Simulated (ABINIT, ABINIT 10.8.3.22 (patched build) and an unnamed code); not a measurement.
**MgO (Fm-3m): Bethe-Salpeter spectra with ABINIT**

Aim: follow the lowest exciton of MgO (Fm-3m) as the mesh is refined.

Method: PBE and many-body steps on it, plane waves, in ABINIT 10.8.3.22 (patched build) and the unnamed code.

## 1. The structure

Symmetry: Fm-3m, No. 225, cubic system. Conventional cell: a = 4.194 Å, b = 4.194 Å, c = 4.194 Å, α = 90.00°, β = 90.00°, γ = 90.00°. Nearest to Mg lie 6 O at 2.10 Å. Nearest to O lie 6 Mg at 2.10 Å. Farther neighbours and most contacts between anions are not listed.

The cell and positions are those that the Materials Project relaxed with its own functionals (PBE, PBE+U or r2SCAN), kept fixed.

## 2. Empty states on the mesh, 4×4×4 mesh, 28 bands

This step: ABINIT 10.8.3.22 (patched build); DFT, PBE, plane waves, norm-conserving pseudopotentials.

The sums over transitions need many empty states on a uniform mesh; this step solves for them.

Contents of run.abi:

```
acell 3*1.0 Angstrom
rprim 
  -0.000000000000 2.097001392700 2.097001392700
  2.097001392700 -0.000000000000 2.097001392700
  2.097001392700 2.097001392700 -0.000000000000
ntypat 2
znucl 12 8
natom 2
typat 1 2
xred 
  0.000000000000 0.000000000000 0.000000000000
  0.500000000000 0.500000000000 0.500000000000
pp_dirpath "pseudos"
pseudos "Mg.upf, O.upf"
ecut 38
ngkpt 4 4 4
nshiftk 1
shiftk 0 0 0
kptopt 1
chksymbreak 0
iscf -2
irdden 1
istwfk *1
nband 28
nbdbuf 4
tolwfr 1e-09
nstep 60
prtvol 0
indata_prefix "in"
outdata_prefix "out"
tmpdata_prefix "tmp"
```

Launch:

```bash
$ abinit run.abi > log
```

Numbers of over 12 decimals in the logs are rounded to 6 here.

Output:

```text
.Version 10.8.3.22 of ABINIT. v10.8.2 released Aug 2026.

 Symmetries : space group Fm -3 m (#225); Bravais cF (face-center cubic)
[... echo of the input left out ...]
== DATASET  1 ==================================================================
-   mpi_nproc: 1, omp_nthreads: -1 (-1 if OMP is not activated)

--- !DatasetInfo
iteration_state: {dtset: 1, }
dimensions: {natom: 2, nkpt: 8, mband: 28, nsppol: 1, nspinor: 1, nspden: 1, mpw: 1411, }
cutoff_energies: {ecut:  38.0, pawecutdg:  -1.0, }
[...]
0.35778    0.76721    0.76721    0.76721    0.90692    0.98181    0.98181    1.08114
   1.08114    1.08114    1.59906    1.59906    1.59906    1.62719    2.05588    2.05588
   2.05588    2.25290    2.25292    2.28687
 prteigrs : prtvol=0 or 1, do not print more k-points.

== END DATASET(S) ==============================================================
================================================================================

 -outvars: echo values of variables after computation  --------
            nband          28
             nkpt           8
          spgroup         225
 [... the other variables as echoed above ...]

 Calculation completed.
```

It took 3.7 s on 1 MPI rank of Arm Neoverse V2, shared host; peak memory 0.06 GiB.

This step gave:

| Item | Value |
| --- | --- |
| gap | 4.895 eV |
| k of the valence top | 0, 0, 0 |
| k of the conduction bottom | 0, 0, 0 |
| least direct gap | 4.895 eV |
| k points computed | 8 |
| lowest point of the top converged band, above the valence top | 43.27 eV |

On this mesh the gap is 4.895 eV.

The density comes from a self-consistent run that is not shown.

## 3. Screening, 4×4×4 mesh, 24 bands, screening to 119.7 eV

The RPA dielectric matrix is built and inverted for each q.

This step: RPA screening on PBE, plane waves, norm-conserving pseudopotentials.

run.abi, as its differences from that of step 2:

```diff
@@ -20,10 +20,11 @@
 chksymbreak 0
-iscf -2
-irdden 1
 istwfk *1
-nband 28
-nbdbuf 4
-tolwfr 1e-09
-nstep 60
-prtvol 0
+occopt 1
+irdwfk 1
+optdriver 3
+nband 24
+ecuteps 4.4
+inclvkb 2
+awtr 1
+symchi 1
 indata_prefix "in"
```

Launch:

```bash
$ abinit run.abi > log
```

Output:

```text
.Version 10.8.3.22 of ABINIT. v10.8.2 released Aug 2026.

 Symmetries : space group Fm -3 m (#225); Bravais cF (face-center cubic)
[... echo of the input left out ...]
== DATASET  1 ==================================================================
-   mpi_nproc: 1, omp_nthreads: -1 (-1 if OMP is not activated)

--- !DatasetInfo
iteration_state: {dtset: 1, }
dimensions: {natom: 2, nkpt: 8, mband: 24, nsppol: 1, nspinor: 1, nspden: 1, mpw: 1411, }
cutoff_energies: {ecut:  38.0, pawecutdg:  -1.0, }
[...]
--------------------------------------------------------------------------------
[... chi0 elements left out ...]
 For q-point:  0.000010 0.000020 0.000030
  dielectric constant =   3.1750
  dielectric constant without local fields =   3.3722

  Average fulfillment of the sum rule on Im[epsilon] for q-point    1 :     23.76  [%]
[... wings left out ...]
  q-point number  2        q = ( 0.250000, 0.000000, 0.000000) [r.l.u.]
--------------------------------------------------------------------------------
[... chi0 elements left out ...]
  Average fulfillment of the sum rule on Im[epsilon] for q-point    2 :     43.59  [%]

 [... 6 further q-points ...]
```

It took 4.4 s on 1 MPI rank; peak memory 0.1 GiB.

This step gave:

```yaml
eps_infinity_with_local_fields_on_this_mesh_along_the_program_s_q_direction: 3.175
the_same_without_local_fields: 3.372
plasma_frequency: 34.59 eV
plane_waves_in_the_screening_matrix: 59
```

Local fields lower ε∞ by 6 %. On a Γ-centred mesh this coarse the value itself is usually too large, while a short band sum pulls it down.

## 4. Self-energy, 4×4×4 mesh, 24 bands, screening to 119.7 eV

The self-energy is evaluated for the states that the input lists, and the levels follow from it, in one-shot runs by the linearised quasiparticle equation.

This step: G0W0 on PBE, plane waves, norm-conserving pseudopotentials.

run.abi, as its differences from that of step 3:

```diff
@@ -23,8 +23,15 @@
 irdwfk 1
-optdriver 3
+optdriver 4
 nband 24
+gwcalctyp 0
+ecutsigx 38
+symsigma 1
+nkptgw 1
+kptgw 
+  0.0000000000 0.0000000000 0.0000000000
+bdgw 
+  6 12
 ecuteps 4.4
-inclvkb 2
-awtr 1
-symchi 1
+irdscr 1
+ppmodel 1
 indata_prefix "in"
```

Launch:

```bash
$ abinit run.abi > log
```

Output:

```text
.Version 10.8.3.22 of ABINIT. v10.8.2 released Aug 2026.

 Symmetries : space group Fm -3 m (#225); Bravais cF (face-center cubic)
[... echo of the input left out ...]
== DATASET  1 ==================================================================
-   mpi_nproc: 1, omp_nthreads: -1 (-1 if OMP is not activated)

--- !DatasetInfo
iteration_state: {dtset: 1, }
dimensions: {natom: 2, nkpt: 8, mband: 24, nsppol: 1, nspinor: 1, nspden: 1, mpw: 1411, }
cutoff_energies: {ecut:  38.0, pawecutdg:  -1.0, }
[...]
10  20.877  -9.636  -3.703  -3.936   0.870  -0.150  -7.899   1.738  22.615
       11  20.877  -9.636  -3.703  -3.936   0.870  -0.150  -7.899   1.738  22.615
       12  20.877  -9.636  -3.703  -3.936   0.870  -0.150  -7.899   1.738  22.615

== END DATASET(S) ==============================================================
================================================================================

 -outvars: echo values of variables after computation  --------
           etotal      0.0000000000E+00
            nband          24
             nkpt           8
          spgroup         225
 [... the other variables as echoed above ...]

 Calculation completed.
```

Run time: 1.8 s. Hardware: 1 MPI rank; peak memory 0.11 GiB.

Numbers from this step:

| Item | Value |
| --- | --- |
| G0W0 gap on the points computed | 7.042 eV |
| starting gap on the mesh | 4.895 eV |
| k of the valence top | 0, 0, 0 |
| k of the conduction bottom | 0, 0, 0 |
| least direct G0W0 gap on the computed points | 7.042 eV |

The gap on the mesh goes from 4.89 eV to 7.04 eV, a correction of +2.15 eV.

The gap opens by 2.147 eV; the next steps shift the empty bands rigidly by 2.147 eV.

## 5. Excitons

Light makes an electron and a hole together. The Bethe-Salpeter equation adds their screened attraction and their exchange, in a window of bands around the gap.

This step: Bethe-Salpeter equation on PBE with a scissors shift, plane waves, norm-conserving pseudopotentials.

run.abi, as its differences from that of step 4:

```diff
@@ -23,15 +23,17 @@
 irdwfk 1
-optdriver 4
-nband 24
-gwcalctyp 0
-ecutsigx 38
-symsigma 1
-nkptgw 1
-kptgw 
-  0.0000000000 0.0000000000 0.0000000000
-bdgw 
-  6 12
-ecuteps 4.4
+optdriver 99
+bs_calctype 1
+mbpt_sciss 2.147 eV
+bs_loband 6
+nband 10
+bs_exchange_term 1
+bs_coulomb_term 11
+bs_coupling 0
+bs_algorithm 1
+bs_freq_mesh 0 13 0.1 eV
+zcut 0.15 eV
+ecuteps 4
+ecutwfn 19
+inclvkb 2
 irdscr 1
-ppmodel 1
 indata_prefix "in"
```

Launch:

```bash
$ abinit run.abi > log
```

Output:

```text
.Version 10.8.3.22 of ABINIT. v10.8.2 released Aug 2026.

 Symmetries : space group Fm -3 m (#225); Bravais cF (face-center cubic)
[... echo of the input left out ...]
== DATASET  1 ==================================================================
-   mpi_nproc: 1, omp_nthreads: -1 (-1 if OMP is not activated)

--- !DatasetInfo
iteration_state: {dtset: 1, }
dimensions: {natom: 2, nkpt: 8, mband: 10, nsppol: 1, nspinor: 1, nspden: 1, mpw: 531, }
cutoff_energies: {ecut:  19.0, pawecutdg:  -1.0, }
electrons: {nelect:   1.60000000E+01, charge:   0.00000000E+00, occopt:   1.00000000E+00, tsmear:   1.00000000E-02, }

 Exciton: Calculation of dielectric properties by solving the Bethe-Salpeter equation
 in frequency domain and reciprocal space on a transitions basis set.
 Based on a program developed by L. Reining, V. Olevano, F. Sottile,
 S. Albrecht, and G. Onida. Incorporated in ABINIT by M. Giantomassi.

.Using double precision arithmetic ; gwpc =  8

[... cell and pseudopotentials left out ...]
--------------------------------------------------------------------------------

 ==== K-mesh for the wavefunctions ====
 Number of points in the irreducible wedge :     8
[... list of points left out ...]
 Together with 48 symmetry operations and time-reversal symmetry
 yields    64 points in the full Brillouin Zone.

 ==== Q-mesh for the screening function ====
 Number of points in the irreducible wedge :     8
[... list of points left out ...]
 Together with 48 symmetry operations and time-reversal symmetry
 yields    64 points in the full Brillouin Zone.

 vcoul_init : cutoff-mode = AUXILIARY_FUNCTION
 q-points for optical limit:   1
     1)      0.000010    0.000020    0.000030
 setmesh: FFT mesh size selected  =    15x   15x   15
          total number of points  =         3375

 ==== Fundamental parameters for the solution of the Bethe-Salpeter equation: ====
 Algorithm: Direct diagonalization.
 Dimension of the v, W matrices,  npweps  = 59
 Cutoff for the wavefunctions,    npwwfn  = 531
 Number of k-points in the IBZ,   nkibz   = 8
 Highest empty band included,     nband   = 10
 === Spin UP ===
 Number of resonant transitions          384
 Lowest occupied state                   6
 Highest occupied state                  8
 Lowest unoccupied state                 9
 Highest unoccupied state                10
 Minimum frequency [eV]           Emin    =   0.00
 Maximum frequency [eV]           Emax    =  13.00
 Frequency step [eV]              dE      =   0.10
 Lorentzian broadening [eV]       eta     =   0.15
 RPA L0 with KS energies and KS wavefunctions
 Scissors operator energy [eV] =          2.15
 Local fields effects (v term) included
 Excitonic effects (W term) included
 Full W_GG' included
 W is read from an external SCR file
 Resonant-only calculation (Hermitian case)

 Calculating epsilon_Macro(q-->0,w), along the following directions:
 q = (  0.728261  0.000000  0.000000) [r.l.u.]
 q = (  0.000000  0.728261  0.000000) [r.l.u.]
 q = (  0.000000  0.000000  0.728261) [r.l.u.]
 q = ( -0.000000  0.630693  0.630693) [r.l.u.]
 q = (  0.630693  0.000000  0.630693) [r.l.u.]
 q = (  0.630693  0.630693  0.000000) [r.l.u.]
 Number of electrons calculated from density =   15.9471; Expected =   16.0000
 average of density, n =  0.128132
 r_s =    1.2305
 omega_plasma =   34.5291 [eV]

. Writing resonant excitonic Hamiltonian on file out_BSR; file size=   0.00 [Gb].
 Direct diagonalization of the resonant excitonic Hamiltonian, Matrix size= 384
. Using LAPACK sequential version.
 Excitonic eigenvalues in eV up to n=   32
   5.81491   5.81584   5.81626   8.17510   8.19047   8.19565   8.49103   8.49148
   8.49213   8.49433   8.49850   8.57823   8.58403   8.58459   8.60235   8.60247
   8.60908   8.60964   8.61059   9.58495   9.59152   9.59308   9.62730   9.63561
   9.63588   9.63787   9.63854   9.87320   9.87387   9.87447   9.88267   9.88378

 First excitonic eigenvalue=    5.81 [eV]
 Last  excitonic eigenvalue=   19.86 [eV]

 GW  direct gap       7.04  0.00 [eV]
 EXC direct gap       5.81  0.00 [eV]
 EXC binding energy   1.23  0.00 [eV]

 Excitonic eigenvalues up to the GW energy gap [eV]
  1 (  5.81  0.00)
  2 (  5.82  0.00)
  3 (  5.82  0.00)

 Macroscopic dielectric function:
 omega [eV] <KS_RPA_nlf>  <GW_RPA_nlf>  <BSE>
   0.0000   2.7536   0.0000   2.4134   0.0000   2.7683   0.0000
   0.1000   2.7538   0.0008   2.4135   0.0004   2.7685   0.0008
   0.2000   2.7546   0.0016   2.4138   0.0007   2.7693   0.0015
   0.3000   2.7559   0.0023   2.4144   0.0011   2.7705   0.0023
   0.4000   2.7577   0.0031   2.4153   0.0014   2.7723   0.0030
   0.5000   2.7601   0.0039   2.4163   0.0018   2.7746   0.0038
   0.6000   2.7630   0.0047   2.4177   0.0022   2.7773   0.0046
   0.7000   2.7664   0.0056   2.4192   0.0025   2.7806   0.0054
   0.8000   2.7703   0.0064   2.4210   0.0029   2.7845   0.0062
   0.9000   2.7749   0.0073   2.4231   0.0033   2.7888   0.0070

 Writing KS-RPA macroscopic dielectric function without local fields to file: out_RPA_NLF_MDF
 Writing GW-RPA macroscopic dielectric function without local fields to file: out_GW_NLF_MDF
 Writing EXC Macroscopic dielectric function to file: out_EXC_MDF

== END DATASET(S) ==============================================================
================================================================================

 -outvars: echo values of variables after computation  --------
           etotal      0.0000000000E+00
            nband          10
             nkpt           8
          spgroup         225
 [... the other variables as echoed above ...]

 Calculation completed.
```

Run time: 3.4 s. Hardware: 1 MPI rank; peak memory 0.07 GiB.

This step gave:

| Quantity | Value |
| --- | --- |
| direct gap of the transition levels | 7.042 eV |
| transitions in the window | 384 |
| first strong exciton (over a fiftieth of the strongest listed) | 5.815 eV |
| lowest state | 5.815 eV |
| binding of the lowest state below the direct gap | 1.227 eV |
| Coulomb term of one mesh cell | 1.219 eV |

The binding is 1.0 times the screened Coulomb term of one mesh cell (1.22 eV), so it is not shown settled.

The lowest state lies at 5.815 eV, 1.227 eV under the direct gap.

Lines within 3 meV are set at the lowest of them, and the highest group, which the list may cut short, is left out. Exciton lines, with heights relative to the strongest:

```csv
position (eV),lines merged,"oscillator strength, relative"
5.815,3,100
8.175,1,78
8.191,1,75
8.196,1,74
8.491,4,0.0
8.498,1,0.0
8.578,1,0.0
8.584,2,0.0
```

The ε₂ has structure finer than the step of the table below, so its rows give means over 0.5 eV, whole bins alone (the curve runs from 0 to 13 eV). Peaks (eV: height): BSE 5.80: 6.69, 8.20: 15.1, 9.60: 5.72, 11.10: 8.23; no electron-hole interaction 7.00: 3.52, 9.70: 8.62, 10.80: 5.27; Kohn-Sham, no shift 4.90: 3.79, 7.60: 8.69, 8.70: 5.33, 10.80: 12.3, 12.00: 3.95.

Mean over the three Cartesian directions of q; broadening 0.15 eV; transition window only. Limits: finite bands, cutoff and mesh; coarse k mesh; exciton not shown settled in the k mesh. ε₂ against photon energy; means over each step:

```csv
photon energy (eV),BSE,no electron-hole interaction,"Kohn-Sham, no shift"
0.5,0.00381,0.00180,0.00393
1.0,0.00784,0.00366,0.00815
1.5,0.0124,0.00564,0.0130
2.0,0.0178,0.00784,0.0192
2.5,0.0247,0.0104,0.0277
3.0,0.0341,0.0134,0.0412
3.5,0.0482,0.0172,0.0674
4.0,0.0726,0.0222,0.142
4.5,0.124,0.0292,0.736
5.0,0.291,0.0403,2.17
5.5,1.96,0.0608,0.343
6.0,3.30,0.112,0.197
6.5,0.510,0.379,0.271
7.0,0.402,2.29,0.792
7.5,0.918,0.572,5.23
8.0,7.32,0.207,1.81
8.5,4.53,0.233,2.98
9.0,1.06,0.516,3.41
9.5,3.52,3.80,0.925
10.0,1.66,3.28,2.22
10.5,0.983,1.93,6.23
11.0,4.98,4.23,7.32
11.5,5.50,1.25,2.70
12.0,3.06,1.33,2.98
12.5,1.48,4.90,1.11
```

## 6. Triplet (no exchange term)

run.abi, as its differences from that of step 5:

```diff
@@ -28,3 +28,3 @@
 nband 10
-bs_exchange_term 1
+bs_exchange_term 0
 bs_coulomb_term 11
@@ -32,3 +32,3 @@
 bs_algorithm 1
-bs_freq_mesh 0 13 0.1 eV
+bs_freq_mesh 0 11 0.1 eV
 zcut 0.15 eV
```

Launch:

```bash
$ abinit run.abi > log
```

Output:

```text
.Version 10.8.3.22 of ABINIT. v10.8.2 released Aug 2026.

 Symmetries : space group Fm -3 m (#225); Bravais cF (face-center cubic)
[... echo of the input left out ...]
== DATASET  1 ==================================================================
-   mpi_nproc: 1, omp_nthreads: -1 (-1 if OMP is not activated)

--- !DatasetInfo
iteration_state: {dtset: 1, }
dimensions: {natom: 2, nkpt: 8, mband: 10, nsppol: 1, nspinor: 1, nspden: 1, mpw: 531, }
cutoff_energies: {ecut:  19.0, pawecutdg:  -1.0, }
electrons: {nelect:   1.60000000E+01, charge:   0.00000000E+00, occopt:   1.00000000E+00, tsmear:   1.00000000E-02, }

 Exciton: Calculation of dielectric properties by solving the Bethe-Salpeter equation
 in frequency domain and reciprocal space on a transitions basis set.
 Based on a program developed by L. Reining, V. Olevano, F. Sottile,
 S. Albrecht, and G. Onida. Incorporated in ABINIT by M. Giantomassi.

.Using double precision arithmetic ; gwpc =  8

[... cell and pseudopotentials left out ...]
--------------------------------------------------------------------------------

 ==== K-mesh for the wavefunctions ====
 Number of points in the irreducible wedge :     8
[... list of points left out ...]
 Together with 48 symmetry operations and time-reversal symmetry
 yields    64 points in the full Brillouin Zone.

 ==== Q-mesh for the screening function ====
 Number of points in the irreducible wedge :     8
[... list of points left out ...]
 Together with 48 symmetry operations and time-reversal symmetry
 yields    64 points in the full Brillouin Zone.

 vcoul_init : cutoff-mode = AUXILIARY_FUNCTION
 q-points for optical limit:   1
     1)      0.000010    0.000020    0.000030
 setmesh: FFT mesh size selected  =    15x   15x   15
[...]
q = (  0.630693  0.630693  0.000000) [r.l.u.]
 Number of electrons calculated from density =   15.9471; Expected =   16.0000
 average of density, n =  0.128132
 r_s =    1.2305
 omega_plasma =   34.5291 [eV]

. Writing resonant excitonic Hamiltonian on file out_BSR; file size=   0.00 [Gb].
 Direct diagonalization of the resonant excitonic Hamiltonian, Matrix size= 384
. Using LAPACK sequential version.
 Excitonic eigenvalues in eV up to n=   32
   5.75890   5.76052   5.76104   8.02557   8.04601   8.05172   8.46976   8.47224
   8.49105   8.49359   8.49517   8.57569   8.58191   8.58251   8.59713   8.59749
   8.59935   8.60268   8.60326   9.54896   9.55647   9.55779   9.62285   9.63209
   9.63253   9.63690   9.63768   9.84003   9.84073   9.84182   9.85121   9.85282

 First excitonic eigenvalue=    5.76 [eV]
 Last  excitonic eigenvalue=   18.41 [eV]

 GW  direct gap       7.04  0.00 [eV]
 EXC direct gap       5.76  0.00 [eV]
 EXC binding energy   1.28  0.00 [eV]

 Excitonic eigenvalues up to the GW energy gap [eV]
  1 (  5.76  0.00)
  2 (  5.76  0.00)
  3 (  5.76  0.00)

 Macroscopic dielectric function:
 omega [eV] <KS_RPA_nlf>  <GW_RPA_nlf>  <BSE>
   0.0000   2.7536   0.0000   2.4134   0.0000   2.8134   0.0000
   0.1000   2.7538   0.0008   2.4135   0.0004   2.8137   0.0008
   0.2000   2.7546   0.0016   2.4138   0.0007   2.8145   0.0016
[...]
0.8000   2.7703   0.0064   2.4210   0.0029   2.8310   0.0067
   0.9000   2.7749   0.0073   2.4231   0.0033   2.8357   0.0076

 Writing KS-RPA macroscopic dielectric function without local fields to file: out_RPA_NLF_MDF
 Writing GW-RPA macroscopic dielectric function without local fields to file: out_GW_NLF_MDF
 Writing EXC Macroscopic dielectric function to file: out_EXC_MDF

== END DATASET(S) ==============================================================
================================================================================

 -outvars: echo values of variables after computation  --------
           etotal      0.0000000000E+00
            nband          10
             nkpt           8
          spgroup         225
 [... the other variables as echoed above ...]

 Calculation completed.
```

The job ended after 3.4 s (1 MPI rank; peak memory 0.07 GiB).

The lowest triplet lies at 5.759 eV; without spin-orbit coupling triplets are dark, so no spectrum is read.

(Part 1 of 3 ends here.)

[Paths, hosts, dates, memory and timing lines, banners, echoed tables and standing remarks are left out of the program output.]

[Logs are printed without paths, hosts, clocks, repeated set-up lines and the standing remarks that a program may print on its own settings, such as how far it seeks lower states.]

[Runs of the session that timed out or met a known fault of the program may be left out.]

[Hosts, paths, dates, database ids (printed as entryN), source tags and the programs' standing remarks are cut or masked in the printed files.]

[G0W0 gaps are taken among the corrected bands and points alone; a level outside them can change the order at an edge.]

[Where the unnamed code stands beside ABINIT at settings called matched, ABINIT's density can come from a denser mesh and the files from another edition; pairs whose starting gaps differed by over 0.03 eV were left out, so agreement reads better than it is.]
